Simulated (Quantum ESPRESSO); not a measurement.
# RbCl (Fm-3m): modes at Γ and the response to a field, part 2 of 2

Aim: the zone-centre modes of RbCl (Fm-3m).

Quantum ESPRESSO 7.5; DFT LDA, scalar-relativistic, plane waves, PseudoDojo norm-conserving pseudopotentials.

So far. Step 2 (A first look): A gap of 4.6 eV opens on this mesh, so the crystal is taken as an insulator; the start stands at -1.4 GPa. Step 4 (Ground state): The cell stands at -0.025 GPa, close enough for phonons. The relaxed cell has a = 6.378 Å (conventional setting).

The database entry behind the starting cell differs from later determinations by our own check (about 0.5 % short), so it need not match the best structure at ambient conditions.

### Step 5. Zone-centre response

At q = 0 one unit cell holds all displacements; symmetry groups them into irreducible representations that are solved one by one. The response to a field gives ε∞ and the Born charges, which polar modes need.

ph.in reads:

```
phonons
&inputph
   prefix = 'x'
   outdir = './tmp'
   fildyn = 'g.dyn'
   tr2_ph = 1.0d-18
   epsil = .true.
/
0.000000000000 0.000000000000 0.000000000000
```

Launch:

```bash
$ OMP_NUM_THREADS=1 mpirun -n 4 ph.x -nk 4 -in ph.in > ph.out
```

Output:

```text
[banners, grids, parts of the stress and lines that vanish by symmetry left out]
[banner, memory and clock lines left out]
Program PHONON v.7.5

     ./tmp/x.save/

     IMPORTANT: XC functional enforced from input :
     Exchange-correlation= PW
                           (   1   4   0   0   0   0   0)
     Any further DFT definition will be discarded
     Please, verify this is what you really want

     G-vector sticks info

     Reading collected, re-writing distributed wavefunctions in ./tmp/

     Number and degeneracy of irreps per q-point
       N         xq(1)         xq(2)         xq(3)   N irreps
       1   0.000000000   0.000000000   0.000000000       2
        3   3

     Calculation of q =    0.0000000   0.0000000   0.0000000

     phonons

     bravais-lattice index     =            0
     lattice parameter (alat)  =       8.5221  a.u.
     unit-cell volume          =     437.6531 (a.u.)^3
     number of atoms/cell      =            2
     number of atomic types    =            2
     kinetic-energy cut-off    =      56.0000  Ry
     charge density cut-off    =     224.0000  Ry
     convergence threshold     =      1.0E-18
     beta                      =       0.7000
     number of iterations used =            4
     Exchange-correlation= PW
                           (   1   4   0   0   0   0   0)

     celldm(1)=    8.52213  celldm(2)=    0.00000  celldm(3)=    0.00000
     celldm(4)=    0.00000  celldm(5)=    0.00000  celldm(6)=    0.00000

     crystal axes: (cart. coord. in units of alat)
               a(1) = (  0.0000  0.7071  0.7071 )
               a(2) = (  0.7071  0.0000  0.7071 )
               a(3) = (  0.7071  0.7071  0.0000 )

     reciprocal axes: (cart. coord. in units 2 pi/alat)
               b(1) = ( -0.7071  0.7071  0.7071 )
               b(2) = (  0.7071 -0.7071  0.7071 )
               b(3) = (  0.7071  0.7071 -0.7071 )

     Atoms inside the unit cell:

     Cartesian axes

     site n.  atom      mass           positions (alat units)
        1  Rb     85.4678   tau(    1) = (    0.00000    0.00000    0.00000  )
        2  Cl     35.4500   tau(    2) = (    0.70711    0.70711    0.70711  )

     Computing dynamical matrix for
                    q = (   0.0000000   0.0000000   0.0000000 )

     49 Sym.Ops. (with q -> -q+G )

     G cutoff =  412.0832  (  24933 G-vectors)     FFT grid: ( 45, 45, 45)
     number of k points=    16
                       cart. coord. in units 2pi/alat
        k(    1) = (   0.0000000   0.0000000   0.0000000), wk =   0.0092593
        k(    2) = (   0.1178511   0.1178511  -0.1178511), wk =   0.0740741
        k(    3) = (   0.2357023   0.2357023  -0.2357023), wk =   0.0740741
        [... further k-points left out ...]

     PseudoPot. # 1 for Rb read from file:
     ./pseudo/Rb.upf
     Pseudo is Norm-conserving + core correction, Zval =  9.0
     Using radial grid of 2226 points,  6 beta functions with:
                l(1) =   0
                l(2) =   0
                l(3) =   1
                l(4) =   1
                l(5) =   2
                l(6) =   2

     PseudoPot. # 2 for Cl read from file:
     ./pseudo/Cl.upf
     Pseudo is Norm-conserving + core correction, Zval =  7.0
     Using radial grid of 1016 points,  6 beta functions with:
                l(1) =   0
                l(2) =   0
                l(3) =   1
                l(4) =   1
                l(5) =   2
                l(6) =   2

     Mode symmetry, O_h (m-3m)  point group:

     Electric field:
     Dielectric constant
     Born effective charges as d Force / d E

     Atomic displacements:
     There are    2 irreducible representations

     Representation     1      3 modes -  To be done

     Representation     2      3 modes -  To be done

     Alpha used in Ewald sum =   2.2000

     Electric Fields Calculation

      iter #   1   av.it.:   5.8
      thresh= 1.000E-02 alpha_mix =  0.700 |ddv_scf|^2 =  9.871E-08

      iter #   2   av.it.:  11.4
      thresh= 3.142E-05 alpha_mix =  0.700 |ddv_scf|^2 =  1.265E-08

      iter #   3   av.it.:  11.0
      thresh= 1.125E-05 alpha_mix =  0.700 |ddv_scf|^2 =  2.066E-10

      iter #   4   av.it.:  10.8
      thresh= 1.438E-06 alpha_mix =  0.700 |ddv_scf|^2 =  1.251E-11

      iter #   5   av.it.:  10.7
      thresh= 3.537E-07 alpha_mix =  0.700 |ddv_scf|^2 =  3.532E-13

      iter #   6   av.it.:  10.6
      thresh= 5.943E-08 alpha_mix =  0.700 |ddv_scf|^2 =  4.569E-16

      iter #   7   av.it.:  10.7
      thresh= 2.137E-09 alpha_mix =  0.700 |ddv_scf|^2 =  1.797E-17

      iter #   8   av.it.:  10.8
      thresh= 4.239E-10 alpha_mix =  0.700 |ddv_scf|^2 =  9.172E-20

     End of electric fields calculation

          Dielectric constant in cartesian axis

          (       2.521145122       0.000000000       0.000000000 )
          (      -0.000000000       2.521145122      -0.000000000 )
          (       0.000000000      -0.000000000       2.521145122 )

          Effective charges (d Force / dE) in cartesian axis without acoustic sum rule applied (asr)

           atom    1  Rb    Mean Z*:        1.15819
      Ex  (        1.15819       -0.00000       -0.00000 )
      Ey  (       -0.00000        1.15819       -0.00000 )
      Ez  (       -0.00000       -0.00000        1.15819 )
           atom    2  Cl    Mean Z*:       -1.15874
      Ex  (       -1.15874        0.00000       -0.00000 )
      Ey  (        0.00000       -1.15874        0.00000 )
      Ez  (        0.00000        0.00000       -1.15874 )

          Effective charges Sum: Mean:       -0.00054
             -0.00054        0.00000       -0.00000
              0.00000       -0.00054        0.00000
             -0.00000        0.00000       -0.00054

          Effective charges (d Force / dE) in cartesian axis with asr applied:
           atom    1  Rb    Mean Z*:        1.15846
      E*x (        1.15846       -0.00000       -0.00000 )
      E*y (       -0.00000        1.15846       -0.00000 )
      E*z (       -0.00000       -0.00000        1.15846 )
           atom    2  Cl    Mean Z*:       -1.15846
      E*x (       -1.15846        0.00000        0.00000 )
      E*y (        0.00000       -1.15846        0.00000 )
      E*z (        0.00000        0.00000       -1.15846 )

     Representation #   1 modes #   1   2   3

     Self-consistent Calculation

      iter #   1   av.it.:   5.9
      thresh= 1.000E-02 alpha_mix =  0.700 |ddv_scf|^2 =  2.360E-07

      iter #   2   av.it.:  11.1
      thresh= 4.858E-05 alpha_mix =  0.700 |ddv_scf|^2 =  4.381E-08

      iter #   3   av.it.:  10.9
      thresh= 2.093E-05 alpha_mix =  0.700 |ddv_scf|^2 =  2.852E-10

      iter #   4   av.it.:  11.1
      thresh= 1.689E-06 alpha_mix =  0.700 |ddv_scf|^2 =  5.582E-12

      iter #   5   av.it.:  11.2
      thresh= 2.363E-07 alpha_mix =  0.700 |ddv_scf|^2 =  3.263E-13

      iter #   6   av.it.:  11.0
      thresh= 5.712E-08 alpha_mix =  0.700 |ddv_scf|^2 =  3.827E-16

[...]
End of self-consistent calculation

     Convergence has been achieved

     Representation #   2 modes #   4   5   6

     Self-consistent Calculation

[...]
iter #   2   av.it.:  11.5
      thresh= 5.220E-05 alpha_mix =  0.700 |ddv_scf|^2 =  3.209E-08

      iter #   3   av.it.:  11.1
      thresh= 1.791E-05 alpha_mix =  0.700 |ddv_scf|^2 =  4.720E-10

      iter #   4   av.it.:  11.4
      thresh= 2.172E-06 alpha_mix =  0.700 |ddv_scf|^2 =  2.156E-11

      iter #   5   av.it.:  11.8
      thresh= 4.643E-07 alpha_mix =  0.700 |ddv_scf|^2 =  1.887E-13

      iter #   6   av.it.:  11.0
      thresh= 4.344E-08 alpha_mix =  0.700 |ddv_scf|^2 =  6.359E-16

      iter #   7   av.it.:  11.0
      thresh= 2.522E-09 alpha_mix =  0.700 |ddv_scf|^2 =  2.532E-17

      iter #   8   av.it.:  11.5
      thresh= 5.032E-10 alpha_mix =  0.700 |ddv_scf|^2 =  8.517E-20

     End of self-consistent calculation

     Convergence has been achieved

     Number of q in the star =    1
     List of q in the star:
          1   0.000000000   0.000000000   0.000000000

          Dielectric constant in cartesian axis

          (       2.521145122       0.000000000       0.000000000 )
          (      -0.000000000       2.521145122      -0.000000000 )
          (       0.000000000      -0.000000000       2.521145122 )

          Effective charges (d Force / dE) in cartesian axis without acoustic sum rule applied (asr)

           atom    1  Rb    Mean Z*:        1.15819
      Ex  (        1.15819       -0.00000       -0.00000 )
      Ey  (       -0.00000        1.15819       -0.00000 )
      Ez  (       -0.00000       -0.00000        1.15819 )
           atom    2  Cl    Mean Z*:       -1.15874
      Ex  (       -1.15874        0.00000       -0.00000 )
      Ey  (        0.00000       -1.15874        0.00000 )
      Ez  (        0.00000        0.00000       -1.15874 )

          Effective charges Sum: Mean:       -0.00054
             -0.00054        0.00000       -0.00000
              0.00000       -0.00054        0.00000
             -0.00000        0.00000       -0.00054

          Effective charges (d Force / dE) in cartesian axis with asr applied:
           atom    1  Rb    Mean Z*:        1.15846
      E*x (        1.15846       -0.00000       -0.00000 )
      E*y (       -0.00000        1.15846       -0.00000 )
      E*z (       -0.00000       -0.00000        1.15846 )
           atom    2  Cl    Mean Z*:       -1.15846
      E*x (       -1.15846        0.00000        0.00000 )
      E*y (        0.00000       -1.15846        0.00000 )
      E*z (        0.00000        0.00000       -1.15846 )

     Diagonalizing the dynamical matrix

     q = (    0.000000000   0.000000000   0.000000000 )

 **************************************************************************
     freq (    1) =      -0.014357 [THz] =      -0.478912 [cm-1]
     freq (    2) =      -0.014357 [THz] =      -0.478912 [cm-1]
     freq (    3) =      -0.014357 [THz] =      -0.478912 [cm-1]
     freq (    4) =       3.955051 [THz] =     131.926295 [cm-1]
     freq (    5) =       3.955051 [THz] =     131.926295 [cm-1]
     freq (    6) =       3.955051 [THz] =     131.926295 [cm-1]
 **************************************************************************

     Mode symmetry, O_h (m-3m)  point group:

     freq (   1-   3) =         -0.5  [cm-1]   --> T_1u G_15  G_4- I
     freq (   4-   6) =        131.9  [cm-1]   --> T_1u G_15  G_4- I
```

Wall time 3.9 min (4 MPI ranks of Intel Xeon at 2.50GHz (Skylake/Cascade Lake), shared host).

This step gave:

| Quantity | Value |
| --- | --- |
| miss of the charge sum rule | 5.50e-4 e |
| largest acoustic frequency at the zone centre before the sum rule | -0.48 cm⁻¹ |
| highest optical zone-centre mode (no LO-TO term) | 131.9 cm⁻¹ |
| lowest optical zone-centre mode | 131.9 cm⁻¹ |
| mean high-frequency dielectric constant | 2.521 |
| largest Born charge in size (third of the trace) | 1.159 e |

Born charge (rows field, columns displacement), before the sum rule (e), principal values of the symmetric part by kind of site:

```
atom  atoms with these values    low  middle   high   mean
 Rb1                        1   1.16    1.16   1.16   1.16
 Cl2                        1  -1.16   -1.16  -1.16  -1.16
```

In full for Cl2:

```
-1.16  0.00  0.00
 0.00 -1.16  0.00
 0.00  0.00 -1.16
```

High-frequency dielectric tensor:

```
2.52 0.00 0.00
0.00 2.52 0.00
0.00 0.00 2.52
```

The acoustic modes at Γ come out as far as 0.5 cm⁻¹ from zero, where they should vanish, a small numerical error; the Born charges miss their sum rule by 5.5e-4 e, which is good.

### Step 6. Zone-centre analysis

A rigid shift of the crystal must cost nothing, but grids and finite bases break this; the acoustic sum rule is imposed before the matrix is diagonalised again. With Born charges the intensities follow, and the static dielectric tensor.

dynmat.in reads:

```
&input
   fildyn = 'g.dyn'
   asr = 'simple'
   fileig = 'dynmat.eig'
   lperm = .true.
/
```

Launch:

```bash
$ dynmat.x -in dynmat.in > dynmat.out
```

Output:

```text
[banner, memory and clock lines left out]
Program DYNMAT v.7.5

     Reading Dynamical Matrix from file g.dyn
     ...Force constants read
     ...epsilon and Z* read
     A direction for q was not specified:TO-LO splitting will be absent

     Polarizability (A^3 units)
     multiply by 0.663549 for Clausius-Mossotti correction
         7.850443   -0.000000    0.000000
         0.000000    7.850443   -0.000000
         0.000000   -0.000000    7.850443

     IR activities are in (D/A)^2/amu units

# mode   [cm-1]    [THz]      IR
    1     -0.00   -0.0000    0.0000
    2     -0.00   -0.0000    0.0000
    3     -0.00   -0.0000    0.0000
    4    131.93    3.9551    1.2357
    5    131.93    3.9551    1.2357
    6    131.93    3.9551    1.2357

Electronic dielectric permittivity tensor (relative, adimensional)
         2.521145   -0.000000    0.000000
         0.000000    2.521145   -0.000000
         0.000000   -0.000000    2.521145

 ... with zone-center polar mode contributions
         4.855949   -0.000000    0.000000
        -0.000000    4.855949    0.000000
         0.000000    0.000000    4.855949
```

The job ended after 0.84 s (1 thread).

Numbers from this step:

```yaml
mean_static_dielectric_constant: 4.856
```

Unit eigenvectors of the mass-weighted matrix after the sum rule; no LO-TO term. The modes at Γ (shares of kinetic energy by element, %):

```
mode  frequency (cm⁻¹)  symmetry  Rb %  Cl %
   1               0.0  acoustic    71    29
   2               0.0  acoustic    71    29
   3               0.0  acoustic    71    29
   4             131.9       T1u    29    71
   5             131.9       T1u    29    71
   6             131.9       T1u    29    71
```

Displacements in mode 5 (131.9 cm⁻¹), the largest set to 1:
```
Rb1  0.00  0.00 -0.41
Cl2  0.00  0.00  1.00
```

Degenerate modes summed, no LO-TO term. Infrared lines, with heights relative to the strongest:

```
position (cm⁻¹)  lines merged  label  IR intensity, relative
            132             3    T1u                     100
```

Static dielectric tensor (ions relaxed, fixed cell):

```
4.86 0.00 0.00
0.00 4.86 0.00
0.00 0.00 4.86
```

The rule moves no optical mode by more than 0.1 cm⁻¹.

### Step 7. The LO-TO splitting (1 0 0)

A longitudinal polar mode sets up a macroscopic field that stiffens it; the term hangs on the direction from which q goes to zero.

dynmat.in reads:

```
&input
   fildyn = 'g.dyn'
   asr = 'simple'
   fileig = 'dynmat.eig'
   q(1) = 1.0
   q(2) = 0.0
   q(3) = 0.0
/
```

Launch:

```bash
$ dynmat.x -in dynmat.in > dynmat.out
```

Output:

```text
[banner, memory and clock lines left out]
Program DYNMAT v.7.5

     Reading Dynamical Matrix from file g.dyn
     ...Force constants read
     ...epsilon and Z* read

     Polarizability (A^3 units)
     multiply by 0.663549 for Clausius-Mossotti correction
         7.850443   -0.000000    0.000000
         0.000000    7.850443   -0.000000
         0.000000   -0.000000    7.850443

     IR activities are in (D/A)^2/amu units

# mode   [cm-1]    [THz]      IR
    1     -0.00   -0.0000    0.0000
    2     -0.00   -0.0000    0.0000
    3     -0.00   -0.0000    0.0000
    4    131.93    3.9551    1.2357
    5    131.93    3.9551    1.2357
    6    183.09    5.4890    1.2357
```

The job ended after 0.8 s (1 thread).

Read from the output:

```
highest mode moved by the LO-TO term : 183.1 cm⁻¹
```

Zone-centre frequencies as printed; negative means imaginary. Modes:

```
mode  frequency (cm⁻¹)
   1                 0
   2                 0
   3                 0
   4             131.9
   5             131.9
   6             183.1
```

The field moves one mode, from 132 to 183 cm⁻¹; the others stay.

### Step 8. What came out

```yaml
space_group_after_relaxation: Fm-3m
volume_per_atom: 32.4 Å³
gap_on_the_k_mesh: 4.85 eV
highest_optical_zone_centre_mode_no_lo_to_term: 131.9 cm⁻¹
highest_mode_moved_by_the_lo_to_term: 183.1 cm⁻¹
mean_high_frequency_dielectric_constant: 2.52
largest_born_charge_in_size_third_of_the_trace: 1.16 e
mean_static_dielectric_constant: 4.86
imaginary_optical_modes_at_the_zone_centre_no_q_mesh_in_this_session: none
```

What this shows: At the LDA level the optical modes of RbCl (Fm-3m) at the zone centre (no LO-TO term) lie at 132 cm⁻¹. Along the directions run, the highest mode that the macroscopic field moves lies at 183 cm⁻¹. Lattice motion raises the mean dielectric constant from 2.521 to 4.856. The Born charge of Cl is -1.159 e against a formal charge of -1, somewhat above it. The Lyddane-Sachs-Teller relation holds: (ωLO/ωTO)² is 1.93 and ε₀/ε∞ is 1.93. Left out of this account: PBE with PseudoDojo NC, since it is gradient-corrected and no frozen-mode check or second program bears its response out; PBEsol with PseudoDojo NC, since it is gradient-corrected and no frozen-mode check or second program bears its response out. What is said of the levels holds for those shown. These are harmonic frequencies at zero temperature: anharmonic shifts and linewidths and thermal expansion are left out.

[Host names and launcher messages were left out of these logs when they were recorded.]

[Logs are printed without paths, hosts, clocks, repeated set-up lines and the standing remarks that a program may print on its own settings, such as how far it seeks lower states.]

[Hosts, paths, dates, database ids (printed as entryN), source tags and the programs' standing remarks are cut or masked in the printed files.]
